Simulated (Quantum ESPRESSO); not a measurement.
# Cr2HgS4: which magnetic order is lowest, part 3 of 3

Aim: find out which collinear order of Cr2HgS4 costs least.

Quantum ESPRESSO 7.5; PBE with U = 3.5 eV on Cr d (ortho-atomic projectors); plane waves with GBRV 1.5 PBE potentials, no spin-orbit coupling.

So far, absolute magnetization (μB): step 2 (run 1 (ferro ++++)) 15.1; step 3 (run 2 (antiferro ++−−)) 14.3.

**4. Run 3, typed as ferri +++−**

Contents of pw.in:

```
&CONTROL
  calculation = 'scf'
  prefix = 'pwscf'
  outdir = './tmp'
  pseudo_dir = './pseudo'
  disk_io = 'nowf'
  tprnfor = .true.
  tstress = .true.
/
&SYSTEM
  ibrav = 0
  celldm(1) = 8
  nat = 14
  ntyp = 4
  ecutwfc = 40
  ecutrho = 280
  nbnd = 85
  occupations = 'smearing'
  smearing = 'fd'
  degauss = 0.00734986
  nspin = 2
  starting_magnetization(1) = 0.2143
  starting_magnetization(2) = -0.2143
  starting_magnetization(3) = 0
  starting_magnetization(4) = 0
/
&ELECTRONS
  conv_thr = 2.8d-08
  electron_maxstep = 150
  mixing_beta = 0.3
/
ATOMIC_SPECIES
Cr1    51.9961 cr_pbe_v1.5.uspp.F.UPF
Cr2    51.9961 cr_pbe_v1.5.uspp.F.UPF
Hg    200.5920 hg_pbe_v1.uspp.F.UPF
S      32.0600 s_pbe_v1.4.uspp.F.UPF
CELL_PARAMETERS alat
   0.0000000000000    1.2165691978712    1.2165691978712
   1.2165691978712    0.0000000000000    1.2165691978712
   1.2165691978712    1.2165691978712    0.0000000000000
ATOMIC_POSITIONS crystal
Cr1     0.1250000000    0.1250000000    0.1250000000
Cr1     0.6250000000    0.1250000000    0.1250000000
Cr1     0.1250000000    0.1250000000    0.6250000000
Cr2     0.1250000000    0.6250000000    0.1250000000
Hg      0.5000000000    0.5000000000    0.5000000000
Hg      0.7500000000    0.7500000000    0.7500000000
S       0.8909255100    0.3272234700    0.8909255100
S       0.3590744900    0.3590744900    0.9227765300
S       0.3590744900    0.3590744900    0.3590744900
S       0.9227765300    0.3590744900    0.3590744900
S       0.8909255100    0.8909255100    0.8909255100
S       0.3272234700    0.8909255100    0.8909255100
S       0.3590744900    0.9227765300    0.3590744900
S       0.8909255100    0.8909255100    0.3272234700
K_POINTS automatic
6 6 6 0 0 0
HUBBARD {ortho-atomic}
U Cr1-3d 3.5000
U Cr2-3d 3.5000
```

Launch:

```bash
OMP_NUM_THREADS=1 mpirun -n 4 pw.x -nk 4 -in pw.in > pw.out
```

The program printed:

```text
     [... lines left out ...]
Program PWSCF v.7.5 starts
     [... lines left out ...]
     number of atoms/cell      =           14
     [... lines left out ...]
     number of electrons       =       128.00
     number of Kohn-Sham states=           85
     kinetic-energy cutoff     =      40.0000  Ry
     charge density cutoff     =     280.0000  Ry
     scf convergence threshold =      2.8E-08
     [... lines left out ...]
     12 Sym. Ops., with inversion, found ( 6 have fractional translation)
     [... lines left out ...]
     number of k points=    32  Fermi-Dirac smearing, width (Ry)=  0.0073
     [... lines left out ...]
     iteration # 16     ecut=    40.00 Ry     beta= 0.30
     [... lines left out ...]
     Magnetic moment per site  (integrated on atomic sphere of radius R)
     atom   1 (R=0.236)  charge= 11.8807  magn=  2.9450
     atom   2 (R=0.236)  charge= 11.8807  magn=  2.9450
     atom   3 (R=0.236)  charge= 11.8807  magn=  2.9450
     atom   4 (R=0.236)  charge= 11.8762  magn= -2.8829
     atom   5 (R=0.245)  charge=  9.1481  magn= -0.0040
     atom   6 (R=0.245)  charge=  9.1481  magn= -0.0040
     atom   7 (R=0.236)  charge=  4.1915  magn= -0.1382
     atom   8 (R=0.236)  charge=  4.1930  magn= -0.0496
     atom   9 (R=0.236)  charge=  4.1930  magn= -0.0496
     atom  10 (R=0.236)  charge=  4.1930  magn= -0.0496
     atom  11 (R=0.236)  charge=  4.1930  magn= -0.0496
     atom  12 (R=0.236)  charge=  4.1930  magn= -0.0496
     atom  13 (R=0.236)  charge=  4.1915  magn= -0.1382
     atom  14 (R=0.236)  charge=  4.1930  magn= -0.0496
     [... lines left out ...]
     Tr[ns(  1)] (up, down, total) =   3.84121  0.51655  4.35777
     [... lines left out ...]
     Tr[ns(  2)] (up, down, total) =   3.84121  0.51655  4.35777
     [... lines left out ...]
     Tr[ns(  3)] (up, down, total) =   3.84121  0.51655  4.35777
     [... lines left out ...]
     Tr[ns(  4)] (up, down, total) =   0.54225  3.80885  4.35110
     [... lines left out ...]
     the Fermi energy is     8.5792 ev
!    total energy              =   -1110.35047979 Ry
     estimated scf accuracy    <       0.00000001 Ry
     smearing contrib. (-TS)   =      -0.00016881 Ry
     [... lines left out ...]
     total magnetization       =     6.00 Bohr mag/cell
     absolute magnetization    =    14.52 Bohr mag/cell
     convergence has been achieved in  16 iterations
     [... lines left out ...]
     Total force =     0.021587     Total SCF correction =     0.000164
     [... lines left out ...]
          total   stress  (Ry/bohr**3)                   (kbar)     P=       35.60
     [... lines left out ...]
```

Run time: 13 min. Hardware: 4 MPI ranks of Intel Xeon at 2.70GHz, shared host; peak memory 2.1 GiB; 51 min of CPU time.

Spin moment in the atom's sphere by atom:

```
atom  spin moment in the atom's sphere (μB)
 Cr1                                   2.94
 Cr2                                   2.94
 Cr3                                   2.94
 Cr4                                  -2.88
 Hg5                                   0.00
 Hg6                                   0.00
  S7                                  -0.14
  S8                                  -0.05
  S9                                  -0.05
 S10                                  -0.05
 S11                                  -0.05
 S12                                  -0.05
 S13                                  -0.14
 S14                                  -0.05
```

This step gave:

```
smearing term TS       : 0.002297 eV
pressure               : 3.560 GPa
magnetization          : 6 μB
absolute magnetization : 14.52 μB
final state            : ferrimagnetic
```

**5. The states side by side**

An order is kept where moments of 0.15 μB or more survive with the typed signs; meshes match where a doubled cell samples the same k points as the first cell.

Ferrimagnetic means that a moment over 0.15 μB on a transition or rare-earth metal, induced ones included, opposes the net moment. Orders:

```
         start        final state  typed order kept  energy over the lowest (meV a seeded atom)  largest site moment (μB)  net moment (μB a cell of the first run)  mesh matched  CPU time (s)
    ferro ++++      ferromagnetic               yes                                           0                     2.975                                       12           yes          1960
antiferro ++--  antiferromagnetic               yes                                       61.38                     2.915                                        0           yes          5730
    ferri +++-      ferrimagnetic               yes                                       46.08                     2.945                                        6           yes          3078
```

**6. Occupations of the corrected shells in the lowest state**

Occupations of the Hubbard shells:

```
block  type  shell  spin  electrons             occupation numbers
    1    Cr     3d    up      3.856  0.463 0.463 0.969 0.980 0.980
    1    Cr     3d  down     0.5041  0.033 0.033 0.038 0.200 0.200
    2    Cr     3d    up      3.856  0.463 0.463 0.969 0.980 0.980
    2    Cr     3d  down     0.5041  0.033 0.033 0.038 0.200 0.200
    3    Cr     3d    up      3.856  0.463 0.463 0.969 0.980 0.980
    3    Cr     3d  down     0.5041  0.033 0.033 0.038 0.200 0.200
    4    Cr     3d    up      3.856  0.463 0.463 0.969 0.980 0.980
    4    Cr     3d  down     0.5041  0.033 0.033 0.038 0.200 0.200
```

**7. Outcome**

```
lowest state found      : ferromagnetic (from ferro ++++)
largest site moment     : 2.97 μB
next state with moments : ferrimagnetic, 46.1 meV a seeded atom higher
```

**Reading.** Only these 3 starts were compared; other wavevectors, canted and longer-period orders were not. Energies are free energies at an electronic temperature of 1160 K, which lowers moments and differences where the moments are itinerant.

[Logs and program files are shortened in this print: banners, set-up blocks, solver, clock and traceback lines can be left out without a mark of their own.]

[Logs are printed without paths, hosts, clocks, repeated set-up lines and the standing remarks that a program may print on its own settings, such as how far it seeks lower states.]

[Hosts, paths, dates, database ids (printed as entryN), source tags and the programs' standing remarks are cut or masked in the printed files.]

[Where a cell is said to come from a database of computed structures, the database is the Materials Project.]
